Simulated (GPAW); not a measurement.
# Cost against accuracy in the optics of Mg3CuN (model structure)

Aim: to see which settings the spectrum of Mg3CuN (model structure) depends on, and what each costs. The structure is a model built here, which may or may not match a known phase. It was built so: All Ag replaced by Cu and Mn replaced by Mg in the Pm-3m structure of Mn3AgN. The cell given below was relaxed beforehand with the unnamed code.

Main program and level: GPAW 26.7.0; DFT, LDA, plane-wave PAW (GPAW data sets), scalar-relativistic, RPA, optical limit.

This is a report of a sequence of runs, with most program output left out.

## (1) Starting point

It takes space group Pm-3m (No. 221, cubic). Conventional cell: a = 4.147 Å, b = 4.147 Å, c = 4.147 Å, α = 90.00°, β = 90.00°, γ = 90.00°. Nearest to Cu lie 12 Mg at 2.93 Å. Nearest to Mg lie 2 N at 2.07 Å. Nearest to N lie 6 Mg at 2.07 Å. All Ag replaced by Cu and Mn replaced by Mg in the Pm-3m structure of Mn3AgN. Farther neighbours and most contacts between anions are not listed.

## (2) Ground state

The self-consistent density comes first; it also tells whether there is a gap, which decides the occupations and the need for a Drude term.

This step: DFT, LDA, plane-wave PAW (GPAW data sets), scalar-relativistic, ground state (GPAW 26.7.0).

The input, gs.py:

```python
from ase import Atoms
from ase.dft.bandgap import bandgap
from gpaw import GPAW, PW, FermiDirac

atoms = Atoms(['Cu', 'Mg', 'Mg', 'Mg', 'N'],
              cell=[[4.14686169, 0.00000000, 0.00000000],
                    [0.00000000, 4.14686169, 0.00000000],
                    [0.00000000, 0.00000000, 4.14686169]],
              scaled_positions=[[0.00000000, 1.00000000, 0.00000000],
                                [0.50000000, 0.50000000, 0.00000000],
                                [0.50000000, 0.00000000, 0.50000000],
                                [1.00000000, 0.50000000, 0.50000000],
                                [0.50000000, 0.50000000, 0.50000000]],
              pbc=[True, True, True])
atoms.calc = GPAW(mode=PW(400), xc='LDA', kpts={'size': (6, 6, 6), 'gamma': True},
                  occupations=FermiDirac(0.05), maxiter=150, txt='gs.txt')
print('energy (eV)', atoms.get_potential_energy())
print('Fermi level (eV)', atoms.calc.get_fermi_level())
print('valence electrons', atoms.calc.get_number_of_electrons())
print('gap (eV)', bandgap(atoms.calc, output=None)[0])
print('direct gap (eV)', bandgap(atoms.calc, direct=True, output=None)[0])
atoms.calc.write('gs.gpw')
```

Started as:

```bash
$ OMP_NUM_THREADS=1 python gs.py
```

It took 16 s on 1 thread of Arm Neoverse V2, shared host; peak memory 0.16 GiB.

Read-outs, printed or worked out from the files:

| Property | Result |
| --- | --- |
| energy | -18.91 eV |
| Fermi energy | 5.428 eV |
| electrons | 46 |

There are states at the Fermi level within the smearing, so the occupations stay smeared and the carriers get a Drude term.

## (3) Bands for the response

The response needs many more empty bands than the density does.

This step: DFT, LDA, plane-wave PAW (GPAW data sets), scalar-relativistic, bands at fixed density (GPAW 26.7.0).

The input, nscf.py:

```python
from ase.dft.bandgap import bandgap
from gpaw import GPAW, FermiDirac

calc = GPAW('gs.gpw').fixed_density(kpts={'size': (8, 8, 8), 'gamma': True}, nbands=58, convergence={'bands': 52},
                                    occupations=FermiDirac(0.05), txt='nscf.txt')
print('gap (eV)', bandgap(calc, output=None)[0])
print('direct gap (eV)', bandgap(calc, direct=True, output=None)[0])
calc.write('full.gpw', mode='all')
```

Started as:

```bash
$ OMP_NUM_THREADS=1 python nscf.py
```

Run time: 40 s. Hardware: 1 thread; peak memory 0.21 GiB.

## (4) Dielectric function, RPA

Transitions between filled and empty bands, summed over the zone, give the optical response, so mesh, band count and broadening shape it.

The induced potential is part of this response.

This step: DFT, LDA, plane-wave PAW (GPAW data sets), scalar-relativistic, RPA, optical limit (GPAW 26.7.0).

The input, df.py:

```python
from gpaw.response.df import DielectricFunction

df = DielectricFunction('full.gpw', frequencies={'type': 'nonlinear', 'domega0': 0.03, 'omega2': 8},
                        ecut=30,
                        eta=0.1,
                        nbands=52,
                        rate=0.2,
                        txt='df.txt')
for direction in ['x']:
    df.get_dielectric_function(xc='RPA', direction=direction, filename=f'df_{direction}.csv')
```

Started as:

```bash
$ OMP_NUM_THREADS=1 python df.py
```

The job ended after 8.5 s (1 thread; peak memory 0.27 GiB).

Read-outs, printed or worked out from the files:

* centre of weight of the strongest loss peak in the window: 14.41 eV

The Im ε, E ∥ x has structure finer than the step of the table below, so its rows give means over 0.5 eV, whole bins alone (the curve runs from 0.619 to 19.9 eV). Peaks (eV: height): 1.18: 29.3, 1.63: 22.5, 2.70: 10.9, 4.07: 7.36.

Sum at mesh points, not converged in k. The Im ε, E ∥ x by photon energy; means over each step:

```
photon energy (eV)  Im ε, E ∥ x
               1.0         24.4
               1.5         19.5
               2.0         13.6
               2.5         8.07
               3.0         7.56
               3.5         4.81
               4.0         5.52
               4.5         5.32
               5.0         4.63
               5.5         4.57
               6.0         3.33
               6.5         2.22
               7.0         1.72
               7.5         1.51
               8.0         2.02
               8.5         1.75
               9.0         1.83
               9.5         1.54
              10.0         1.13
              10.5         1.06
              11.0         1.08
              11.5         1.02
              12.0        0.959
              12.5        0.702
              13.0        0.735
              13.5        0.645
              14.0        0.519
              14.5        0.447
              15.0        0.453
              15.5        0.398
              16.0        0.391
              16.5        0.325
              17.0        0.337
              17.5        0.370
              18.0        0.413
              18.5        0.392
              19.0        0.394
              19.5        0.349
```

## (5) Fewer bands

The geometry of step 4 again, with the band count changed.

How many empty bands does the window need?

Changes to df.py since step 4:

```diff
@@ -5,3 +5,3 @@
                         eta=0.1,
-                        nbands=52,
+                        nbands=32,
                         rate=0.2,
```

Started as:

```bash
$ OMP_NUM_THREADS=1 python df.py
```

Run time: 5.1 s. Hardware: 1 thread; peak memory 0.27 GiB.

The runs together. Table of Im ε by photon energy; read off at these points:

```
photon energy (eV)  base run  fewer bands
               1.0      19.0         19.0
               1.2      28.1         28.1
               1.6      22.0         22.1
               2.0      14.6         14.7
               2.7      10.8         10.6
               3.0      7.11         7.00
               4.0      6.23         6.20
               5.0      4.53         4.55
               6.0      3.30         3.40
               7.0      1.83         1.89
               8.0      2.14         2.21
               9.0      1.73            -
              10.0      1.10            -
              11.0      1.06            -
              12.0     0.964            -
              13.0     0.726            -
              14.0     0.538            -
              15.0     0.477            -
              16.0     0.401            -
              17.0     0.343            -
              18.0     0.434            -
              19.0     0.385            -
```

The most distinct maxima of the Im ε (base run) lie at 1.18, 1.63, 2.70 and 4.07 eV, the highest at 1.18 eV. 

## (6) Another setting tried

In this try the input is made faulty on purpose, to show what that does.

Changes to df.py since step 5:

```diff
@@ -5,6 +5,6 @@
                         eta=0.1,
-                        nbands=32,
+                        nbands=52,
                         rate=0.2,
                         txt='df.txt')
-for direction in ['x']:
+for direction in ['w']:
     df.get_dielectric_function(xc='RPA', direction=direction, filename=f'df_{direction}.csv')
```

Started as:

```bash
$ OMP_NUM_THREADS=1 python df.py
```

The job ended after 8.5 s (1 thread; peak memory 0.27 GiB).

The run ended with an error.

The fault put into the input: a direction that is no axis.

The base run's input doesn't have this fault.

## (7) Broadening, 0.3 eV

Only the lines' width or shape changes, not the transitions.

The input, df.py:

```python
from gpaw.response.df import DielectricFunction

df = DielectricFunction('full.gpw', frequencies={'type': 'nonlinear', 'domega0': 0.03, 'omega2': 8},
                        ecut=30,
                        eta=0.3,
                        nbands=52,
                        rate=0.2,
                        txt='df.txt')
for direction in ['x']:
    df.get_dielectric_function(xc='RPA', direction=direction, filename=f'df_{direction}.csv')
```

Started as:

```bash
$ OMP_NUM_THREADS=1 python df.py
```

Run time: 8.3 s. Hardware: 1 thread; peak memory 0.27 GiB.

Read-outs, printed or worked out from the files:

| Quantity | Value |
| --- | --- |
| centre of weight of the strongest loss peak in the window | 14.46 eV |

The Im ε has structure finer than the step of the table below, so its rows give means over 0.5 eV, whole bins alone (the curve runs from 0.619 to 19.9 eV). Peaks (eV: height): base run 1.18: 29.3, 1.63: 22.5, 2.70: 10.9, 4.07: 7.36.

The runs together. The Im ε by photon energy; means over each step:

```
photon energy (eV)  base run  broadening, 0.3 eV
               1.0      24.4                22.7
               1.5      19.5                17.2
               2.0      13.6                12.5
               2.5      8.07                8.48
               3.0      7.56                7.23
               3.5      4.81                5.38
               4.0      5.52                5.31
               4.5      5.32                5.09
               5.0      4.63                4.55
               5.5      4.57                4.23
               6.0      3.33                3.27
               6.5      2.22                2.40
               7.0      1.72                1.91
               7.5      1.51                1.73
               8.0      2.02                1.90
               8.5      1.75                1.79
               9.0      1.83                1.74
               9.5      1.54                1.51
              10.0      1.13                1.22
              10.5      1.06                1.11
              11.0      1.08                1.07
              11.5      1.02                1.03
              12.0     0.959               0.925
              12.5     0.702               0.770
              13.0     0.735               0.729
              13.5     0.645               0.651
              14.0     0.519               0.550
              14.5     0.447               0.484
              15.0     0.453               0.461
              15.5     0.398               0.424
              16.0     0.391               0.399
              16.5     0.325               0.359
              17.0     0.337               0.359
              17.5     0.370               0.378
              18.0     0.413               0.400
              18.5     0.392               0.394
              19.0     0.394               0.384
              19.5     0.349               0.347
```

The centre of weight of the strongest loss peak goes from 14.4 to 14.5 eV, at about the same cost with the bands' step included (this step alone took 8.3 s, against 8.5 s).

## (8) Results

```yaml
centre_of_weight_of_the_strongest_loss_peak_in_the_window_first_axis: 14.4 eV
```

**Reading.** The centre of weight of the loss peak changes by under 1 % in “broadening, 0.3 eV”. The carriers' damping of 0.2 eV is typed, not computed; it shapes the response at the lowest energies. In this version of GPAW the matrix elements of the optical limit are incomplete, which can lower ε − 1 by up to a tenth where first-row anions or d states rule, and shift it by more in d metals. GPAW's carrier term has the form −ωp²/(ω + i·rate)², which damps like twice the rate and fails at low energy, so the curves leave the lowest energies out. In the base run the sum runs over mesh points 0.19 Å⁻¹ apart with no interpolation, so peaks are partly noise of the mesh, and the Drude plasma energy, a sum over the Fermi surface, isn't converged.

[Machine, clock and banner lines and Python warnings are left out of the logs.]

[Logs are printed without paths, hosts, clocks, repeated set-up lines and the standing remarks that a program may print on its own settings, such as how far it seeks lower states.]

[Hosts, paths, dates, database ids (printed as entryN), source tags and the programs' standing remarks are cut or masked in the printed files.]
